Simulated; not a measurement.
# Charge state 0 of F_i (void) in SnO2 (P4_2/mnm), part 2 of 2

Wanted: the geometry of F_i (void) at charge 0 in SnO2 (P4_2/mnm), and the states that it brings. We take a cell of 72 host atoms with 1 F put in.

Plane-wave PAW DFT, r2SCAN; relaxation and single points of a defect supercell.

So far: The structure; Relaxing the atoms, r2SCAN.

## (2) Relaxing the atoms, r2SCAN (continued)

Level of this step: plane-wave PAW DFT, r2SCAN; relaxation of all atoms of a defect supercell; PAW set soft_1.

Relaxation path:

```
step  energy less that of the first step (eV)  largest force component (eV/Å)
   1                                   0.0000                          5.3509
   2                                  -3.8894                          1.7017
   3                                  -4.8643                          0.6352
   4                                  -5.0092                          0.1897
   5                                  -5.0068                          0.6933
   6                                  -5.0598                          0.0889
   7                                  -5.0749                          0.0826
   8                                  -5.0762                          0.0439
   9                                  -5.0777                          0.0119
  10                                  -5.0777                          0.0119
```

Relaxation step 5 was tried and not accepted.

The atoms that moved most (Å, from the sites as typed, ahead of the random displacement, the mean shift of all atoms taken out):

```
atom      dx      dy      dz  length
 F73   0.001   0.000  -0.791   0.791
 O17   0.269  -0.235   0.011   0.357
 O54  -0.267   0.234   0.011   0.355
 O15   0.102   0.086   0.045   0.140
 O52  -0.102  -0.086   0.044   0.140
  O9   0.102   0.087  -0.022   0.136
 O46  -0.102  -0.086  -0.022   0.135
 O16   0.051   0.022   0.023   0.060
```

The largest force component ends at 0.0119 eV/Å, within the tolerance of 0.02 eV/Å. The energy fell by 5.08 eV, counted from the randomly displaced start.

Neighbours of F73 at the end:

```
atom  distance (Å)
 O17         2.076
 O54         2.076
Sn14         2.363
Sn32         2.364
  O9         2.469
 O46         2.469
 O15         2.470
 O52         2.470
```

## (3) Single point

The relaxed structure is kept and the sampling changed to a 2×2×2 shifted mesh. This run also reports how far each state near the gap is spread, and the spin density at the nuclei.

The sampling is now a 2×2×2 shifted mesh.

q0_M1.point/input.yaml

```yaml
crystal:
  checkpoint: "../q0_M1.relax.run"
  host: checkpoint
basis:
  ecutwfc: 500
  xc_grid: 2
hamiltonian:
  xc: r2scan
  pseudopotentials: { kind: paw, paw: { folder: soft_1 } }
kpoints:
  mp_grid: { grid: [2, 2, 2], shift: [0.5, 0.5, 0.5] }
magnetization:
  spin_polarized: true
  initial_magnetization: 1
  spin_locking: { lock_magnetization: hard }
scf:
  occupations: { method: fermi_dirac, width: 0.01 }
  max_iter: 60
output:
  forces: true
  eigenvalues: true
  charged_corrections:
    epsilon: [4.6, 4.6, 4.91]
    static_epsilon: [13.48, 13.48, 10.42]
    defect_position: [0.0, 0.25, 0.75]
  eigenstates: { localisation: true }
  populations: true
  efg: {}
  band_densities: [{ bands: [v1, v1] }, { bands: [c1, c1] }]
  write_density: true
  write_potential: true
  volumetric_format: npy
checkpoint:
  read: "../q0_M1.relax.run"
  write: "../q0_M1.point.run"
  compress: false
  write_wavefunctions: false
  write_every: 100000
```

Run with:

```bash
dft run input.yaml --threads 4 --pin off --max-ram 15073MiB --backend cpu --events-out ev --progress --plain --runs-dir out
```

Numbers of over 12 decimals in the logs are rounded to 6 here.

What it wrote:

```text
[...]
crystal.checkpoint: the structure is that of <dir>, a `relax` run, at its step 10: its result, under r2scan at a charge of 0 e; 73 atoms read, 0 with a starting moment; crystal.structure_sha256 for this input is
Sn: output.efg is read without spin–orbit coupling, which moves field gradients at and beside such atoms by some per cent and up to a factor of two; PAW files take it under magnetization.noncollinear and magnetization.spin_orbit
[...]
Crystal: 73 atoms, lattice volume = 869.415 Å³
Basis set: ecut = 500 eV, 22119 PW (Γ), exchange–correlation on 144×144×144 points (8 copies of the dense FFT grid, shifted against one another)
Bands: 389, of which v1, the nominal top of the filled ones, is band 316 counted from 1 (315 counted from 0)
Symmetry: 1 space group operations
[...]
k-points: 4 of 8 (time reversal used)
[...]
Stability of the state it starts from, as read at its close in the collinear treatment: not read, because the mixer in use, unlike msr1, does not test its closes by its own steps (another_mixer); its run was given moments
Starting moments: Σ|m| = 1 μB on 73 of 73 sites; this step starts from the density that it was given
[...]
SCF iter   6: F=-173036.339813 eV  HF=-173036.339813 eV  |F-HF|=4.15e-8  |Δ(HF+E_count)|=   2.63e-8  Δρ=2.02e-6 (↑1.99e-6 ↓2.02e-6)  dr2=8.25e-8  dr2_τ=1.86e-9  dr2_m=1.38e-9  M=1.000 μB ∫|m|=1.216 μB  ethr=1.58e-11  ⟨swp⟩=11.4  Hψ=19485  notcnv=0
SCF 1 converged in 6 iterations: F = -173036.339813 eV  dr2 = 8.25e-8
[...]
this state was not tested for a lower state beside it, because the mixer in use, unlike msr1, does not test its closes by its own steps (another_mixer; see scf.mixing.algorithm and scf.lower_state_search)
SCF converged after 6 iterations
Magnetization: 1.0000 μB (316.0000 up, 315.0000 down)
Absolute magnetization: 1.2187 μB (∫|ρ↑−ρ↓|, with the PAW one-centre terms)
[...]
Per-site moments (μB) at R_I (Å): [(-9.205727876339413e-6, 0.848848), (-5.5222095658763694e-5, 0.845717), (-5.1411526094002536e-5, 0.848939), [... 70 left out ...]
Free energy (F): -173036.339813 eV
[...]
Internal energy: -173036.339813 eV  (E = F + TS)
E sigma→0 (E₀):  -173036.339813 eV
Fermi energy:    9.575866 (↑ 10.369969, ↓ 9.575359) eV
[...]
--- Forces (eV/Å), atoms counted from 1 ---
  atom   1  Sn     0.00242248     0.00014153     0.00515521
  atom   2  Sn     0.00355362    -0.00286147     0.01097318
  [... 10 atoms left out ...]
  atom  13  Sn     0.00830697    -0.00046751     0.00426258
  atom  14  Sn     0.00026331    -0.01471924    -0.00302589
  atom  15  O      0.00048657    -0.00207652    -0.00758130
  [... 1 atom left out ...]
  atom  17  O     -0.01104292     0.01640927    -0.00024840
  [... 14 atoms left out ...]
  atom  32  Sn    -0.00107583     0.01327445    -0.00823382
  [... 9 atoms left out ...]
  atom  42  O     -0.00279123    -0.00438720    -0.00019131
  [... 6 atoms left out ...]
  atom  49  Sn    -0.00259696    -0.00223927     0.00675507
  [... 2 atoms left out ...]
  atom  52  O     -0.00086461     0.00304810    -0.00323142
  [... 1 atom left out ...]
  atom  54  O      0.00868929    -0.01186329     0.00519676
  [... 18 atoms left out ...]
  atom  73  F      0.00184894    -0.00079697     0.00402584
  max |Σ_I F_I| component: 4.19e-4 eV/Å
--- PAW observables at the nuclei: V_zz in 10²¹ V/m², potentials from the cell's mean, atoms counted from 1 ---
  [... 24 lines on atoms farther from the defect left out ...]
  atom  13  Sn V_zz =    +7.057018   η = 0.5517   by run symmetry: allowed
            electrostatic potential = -8175.008909 V   contact ρ = 1310747.634435 e/Å³   contact ρ_s (e/Å³): all electrons -0.335052, valence -0.321938
  atom  14  Sn V_zz =    -6.723333   η = 0.8674   by run symmetry: allowed
[...]
atom  15  O  V_zz =   -10.991130   η = 0.2114   by run symmetry: allowed
[...]
atom  17  O  V_zz =    -1.283320   η = 0.9900   by run symmetry: allowed
[...]
atom  32  Sn V_zz =    -6.726471   η = 0.8685   by run symmetry: allowed
[...]
atom  42  O  V_zz =   -10.610216   η = 0.0811   by run symmetry: allowed
[...]
atom  49  Sn V_zz =    +7.050669   η = 0.5503   by run symmetry: allowed
[...]
atom  52  O  V_zz =   -10.991203   η = 0.2110   by run symmetry: allowed
[...]
atom  54  O  V_zz =    -1.328005   η = 0.9554   by run symmetry: allowed
[...]
atom  73  F  V_zz =   +17.732030   η = 0.4832   by run symmetry: allowed
[...]
--- Band table (eV; the first three rows and the last of 8) ---
[...]
[... further k-points left out ...]
--- Löwdin populations: 73 sites ---
  site symbol       q [e]    m [muB]
     0     Sn     12.1427    -0.0002
     1     Sn     12.1429    -0.0001
  [... 10 atoms left out ...]
    12     Sn     12.1461    -0.0078
    13     Sn     12.1383    -0.0093
    14      O      6.8531    -0.0036
  [... 1 atom left out ...]
    16      O      6.7040     0.3438
  [... 14 atoms left out ...]
    31     Sn     12.1384    -0.0093
  [... 9 atoms left out ...]
    41      O      6.8604    -0.0009
  [... 6 atoms left out ...]
    48     Sn     12.1460    -0.0078
  [... 2 atoms left out ...]
    51      O      6.8531    -0.0036
  [... 1 atom left out ...]
    53      O      6.7046     0.3425
  [... 18 atoms left out ...]
    72      F      7.3981     0.3655
  spilling = 0.004978 (of n_electrons = 631.000000)
--- Band densities, each state counted as filled ---
  window                                       electrons  max residual (eV)  cut levels
  bands: [v1, v1]                    1.000000 + 1.000000             2.3e-4           0
  bands: [c1, c1]                    1.000000 + 1.000000             7.5e-5           0
```

Elapsed: 5.4 min, on 4 threads of Intel Xeon Platinum 8259CL at 2.50GHz (Skylake/Cascade Lake), shared host; peak memory 8.2 GiB; 19 min of CPU time.

Under r2SCAN at a 2×2×2 shifted mesh the largest force component on this structure is 0.02 eV/Å.

States next to the filling edge at the first k-point, on the run's own zero (eigenstates.tsv). The participation number counts the atoms that a state is spread over, of 73; bands count from 0.

```
spin  band  energy (eV)  occupation  participation  largest share on  share
down   309        8.467        1.00           29.6               O28   0.07
down   310        8.489        1.00           28.7               O15   0.09
down   311        8.529        1.00           39.8                O4   0.05
down   312        8.591        1.00           26.5               O54   0.09
down   313        8.648        1.00           26.1               O46   0.08
down   314        8.889        1.00           48.0               O46   0.03
down   315       10.277        0.00            3.5               F73   0.34
down   316       11.892        0.00           69.8              Sn13   0.02
down   317       13.422        0.00           69.2              Sn14   0.02
down   318       13.447        0.00           69.3              Sn32   0.02
down   319       13.628        0.00           69.8               Sn7   0.02
  up   310        8.472        1.00           18.8               O15   0.14
  up   311        8.478        1.00           39.4               O66   0.06
  up   312        8.521        1.00           40.2                O4   0.05
  up   313        8.606        1.00           30.9                O9   0.08
  up   314        8.640        1.00            8.5               O54   0.20
  up   315        8.867        1.00           46.4               O46   0.03
  up   316       11.875        0.00           69.7              Sn13   0.02
  up   317       13.395        0.00           68.5              Sn14   0.02
  up   318       13.433        0.00           68.9              Sn32   0.02
  up   319       13.611        0.00           69.4               Sn7   0.03
  up   320       14.094        0.00           59.2              Sn13   0.03
```

Under r2SCAN at the first k-point of a 2×2×2 shifted mesh, the highest filled state is spin down, spread over 48 of 73 atoms, and the lowest empty one, 1.39 eV above it, is spin down, spread over 4 of 73 atoms.

Valence electrons by atom (Löwdin), nearest atoms first, with the excess over far atoms of the same element, which can also hold differences between inequivalent host sites (the log counts sites from 0):

```
atom  distance from the centre (Å)  electrons  excess
 F73                          0.79      7.398       -
 O52                          2.03      6.853  -0.010
 O15                          2.03      6.853  -0.010
 O54                          2.22      6.705  -0.159
 O17                          2.22      6.704  -0.159
Sn14                          2.49     12.138  -0.003
Sn32                          2.49     12.138  -0.003
Sn49                          2.55     12.146   0.004
```

The largest moments in the atoms' spheres: F73 0.37, O17 0.31, O54 0.31, O16 0.01, O51 0.01, O10 0.01 μB.

Isotropic hyperfine couplings from the contact spin densities (Fermi contact term with core polarisation, no dipolar part), the largest:

```
atom  isotope  distance from the centre (Å)  contact spin density (e/Å³)  A (MHz)
 F73      19F                          0.79                        0.311    194.2
Sn14    119Sn                          2.49                       -0.411    102.1
Sn32    119Sn                          2.49                       -0.410    101.8
Sn13    119Sn                          2.56                       -0.335     83.2
Sn49    119Sn                          2.55                       -0.334     83.1
 Sn7    119Sn                          3.41                       -0.334     83.0
Sn43    119Sn                          3.41                       -0.334     82.9
 O17      17O                          2.22                        0.387    -34.7
 O54      17O                          2.22                        0.386    -34.7
Sn68    119Sn                          5.38                      -0.0350      8.7
```

Spin density in the ac plane at fractional y = 0.250, through the centre, with atoms of Sn and F within 0.45 Å of it.

Ten even steps from '_' (-0.06 × 1e-1 e/Å³) to '@' (8.78 × 1e-1 e/Å³), each cell a mean:
```
______________________________________________________
______________________________________________________
______________________________________________________
______________________________________________________
______________________________________________________
______________________________________________________
__..________________________________________________..
@@**______________________________________________::@@
----______________________________________________..==
______________________________________________________
______________________________________________________
______________________________________________________
______________________________________________________
______________________________________________________
______________________________________________________
______________________________________________________
______________________________________________________
______________________________________________________
______________________________________________________
______________________________________________________
______________________________________________________
______________________________________________________
______________________________________________________
______________________________________________________
```
Columns run along a (9.5 Å), rows up along c (9.6 Å). Atoms in or near the plane, at fractional coordinates: Sn at (0.25, 0.17), Sn at (0.25, 0.50), Sn at (0.25, 0.84), Sn at (0.75, 0.17), Sn at (0.75, 0.50), Sn at (0.75, 0.84), F at (0.00, 0.67).

Valence density in the ac plane at fractional y = 0.250, through the centre, with atoms of Sn and F within 0.45 Å of it. It is the smooth field of the valence electrons, not physical close to the nuclei.

Values in units of 1e0 e/Å³, 13 rows by 16 columns, each cell a mean:
```
0.0 0.1 0.3 0.4 0.5 0.4 0.2 0.1 0.0 0.1 0.3 0.4 0.5 0.4 0.2 0.1
0.0 0.1 0.4 4.2 6.8 1.3 0.1 0.0 0.0 0.1 0.5 5.0 6.2 0.9 0.1 0.0
0.1 0.1 0.3 4.2 6.8 1.3 0.1 0.0 0.0 0.1 0.5 5.0 6.2 0.9 0.1 0.1
3.6 0.4 0.2 0.3 0.5 0.3 0.2 0.0 0.0 0.1 0.3 0.4 0.4 0.2 0.2 2.2
7.3 0.7 0.2 0.2 0.3 0.4 0.2 0.1 0.0 0.1 0.4 0.3 0.2 0.2 0.3 4.4
0.4 0.1 0.2 2.0 3.3 0.7 0.1 0.0 0.0 0.1 0.3 2.4 3.0 0.5 0.1 0.3
0.0 0.1 0.4 5.8 9.3 1.8 0.1 0.0 0.0 0.1 0.6 6.9 8.5 1.2 0.1 0.0
0.0 0.1 0.3 1.1 1.7 0.5 0.2 0.0 0.0 0.1 0.3 1.3 1.5 0.4 0.2 0.0
0.0 0.2 0.4 0.3 0.3 0.4 0.3 0.1 0.0 0.2 0.4 0.3 0.3 0.4 0.3 0.1
0.0 0.1 0.3 1.0 1.3 0.4 0.2 0.0 0.0 0.1 0.3 0.9 1.3 0.4 0.2 0.0
0.0 0.1 0.6 6.4 8.5 1.3 0.1 0.0 0.0 0.1 0.5 5.9 8.9 1.6 0.1 0.0
0.0 0.1 0.3 2.7 3.6 0.7 0.1 0.0 0.0 0.1 0.3 2.5 3.8 0.7 0.1 0.0
0.0 0.2 0.4 0.3 0.3 0.4 0.2 0.1 0.0 0.2 0.4 0.3 0.3 0.4 0.2 0.1
```
Columns run along a (9.5 Å), rows up along c (9.6 Å). Atoms in or near the plane, at fractional coordinates: Sn at (0.25, 0.17), Sn at (0.25, 0.50), Sn at (0.25, 0.84), Sn at (0.75, 0.17), Sn at (0.75, 0.50), Sn at (0.75, 0.84), F at (0.00, 0.67).

Electrostatic potential energy in the ac plane at fractional y = 0.250, through the centre, with atoms of Sn and F within 0.45 Å of it. With pseudopotentials it is smooth inside the atoms' cores, unlike the true potential.

Values in eV, 13 rows by 16 columns, each cell a mean:
```
 16  15  11   2  -1   7  14  16  16  15  10   1  -1   9  14  16
 16  13  -1  -8   2 -12  10  15  16  13  -4  -5  -1  -9  11  15
 15  13  -1  -9   2 -12  10  15  16  13  -4  -5  -1 -10  11  15
 -8  11  11   2  -1   7  14  16  16  15  10   1  -1   8  13  -2
-19   8  12   9   8  11  14  16  16  15  12   8   8  11  13 -13
 13  13   4 -11  -9  -5  12  15  16  14   2 -11 -10  -3  12  14
 16  13  -4  -2  12 -14   9  15  16  12  -8   3   9 -13  10  15
 16  15   8  -8 -10   0  13  16  16  14   6  -9  -9   2  13  16
 16  15  13  10   9  11  15  16  16  15  13   9   9  12  15  16
 16  14   7  -7  -9   3  13  16  16  15   8  -7  -9   2  13  16
 16  12  -6   0   9 -13  10  15  16  13  -4  -2  11 -13  10  15
 16  14   2 -11  -9  -5  12  16  16  14   3 -11  -8  -6  12  15
 16  15  12   8   7  11  15  16  16  15  12   8   6  11  14  16
```
Columns run along a (9.5 Å; values clipped at the 3rd and 97th percentile), rows up along c (9.6 Å). Atoms in or near the plane, at fractional coordinates: Sn at (0.25, 0.17), Sn at (0.25, 0.50), Sn at (0.25, 0.84), Sn at (0.75, 0.17), Sn at (0.75, 0.50), Sn at (0.75, 0.84), F at (0.00, 0.67).

From the caveats of place-levels on the r2SCAN run of this state at a 2×2×2 shifted mesh, each cut to its opening words:

- charge 0 (1 μB): its displacements don't fall off away from the defect: farther atoms stand 0.017 Å off the host's places
- charge 0 (1 μB): flagged: stability check not made

## (4) Summary of results

```yaml
charge: 0
total_moment: 1.00 μB, locked in the input
energy_gained_in_the_first_finished_relaxation_of_this_state_as_set_up: 5.08 eV, from the start as set up
largest_displacement_from_the_places_given_at_the_start: 0.79 Å
neighbours_of_f73: O 2.08, O 2.08, Sn 2.36, Sn 2.36, O 2.47, O 2.47, O 2.47, O 2.47 Å
highest_filled_state_at_the_first_k_point: spin down, spread over 48 of 73 atoms
lowest_empty_state_at_the_first_k_point: 1.39 eV above it, spin down, spread over 4 of 73 atoms
largest_moment_in_an_atom_s_sphere: 0.37 μB on F73
largest_contact_hyperfine_coupling: 194 MHz (19F, F73)
```

**Reading.** At charge 0 the cell relaxes by 5.08 eV from its start (a figure that depends in part on that start) in its first finished relaxation; after the last one (r2SCAN) atoms stand up to 0.79 Å from the places given at the start; at the first k-point the highest filled state is spread over 48 of 73 atoms and the lowest empty one lies 1.39 eV above it. place-levels (r2SCAN) holds charge 0 at 1 μB, and puts (0/−1) at 0.74 eV above the valence top, with a gap of 1.80 eV. The energy fell by 5.078 eV from the randomly displaced start; against the sites as typed, F73 ends farthest off, by 0.79 Å, once the mean shift is taken out. F73 ends 0.79 Å from where it was put, so the defect's name tells the start alone. Keep in mind: r2SCAN makes the gap too small and tends to spread out bound carriers; spin–orbit coupling, which can matter with heavy atoms, is left out.

[Logs are printed without paths, hosts, clocks, repeated set-up lines and the standing remarks that a program may print on its own settings, such as how far it seeks lower states.]

[Hosts, paths, dates, database ids (printed as entryN), source tags and the programs' standing remarks are cut or masked in the printed files.]

[A defect's name tells the site on which it was built; relaxed atoms can leave that site.]

[For some hosts the program warned that the k-mesh of the response run may be too coarse for force constants and the static dielectric constant; such warnings are not shown here.]
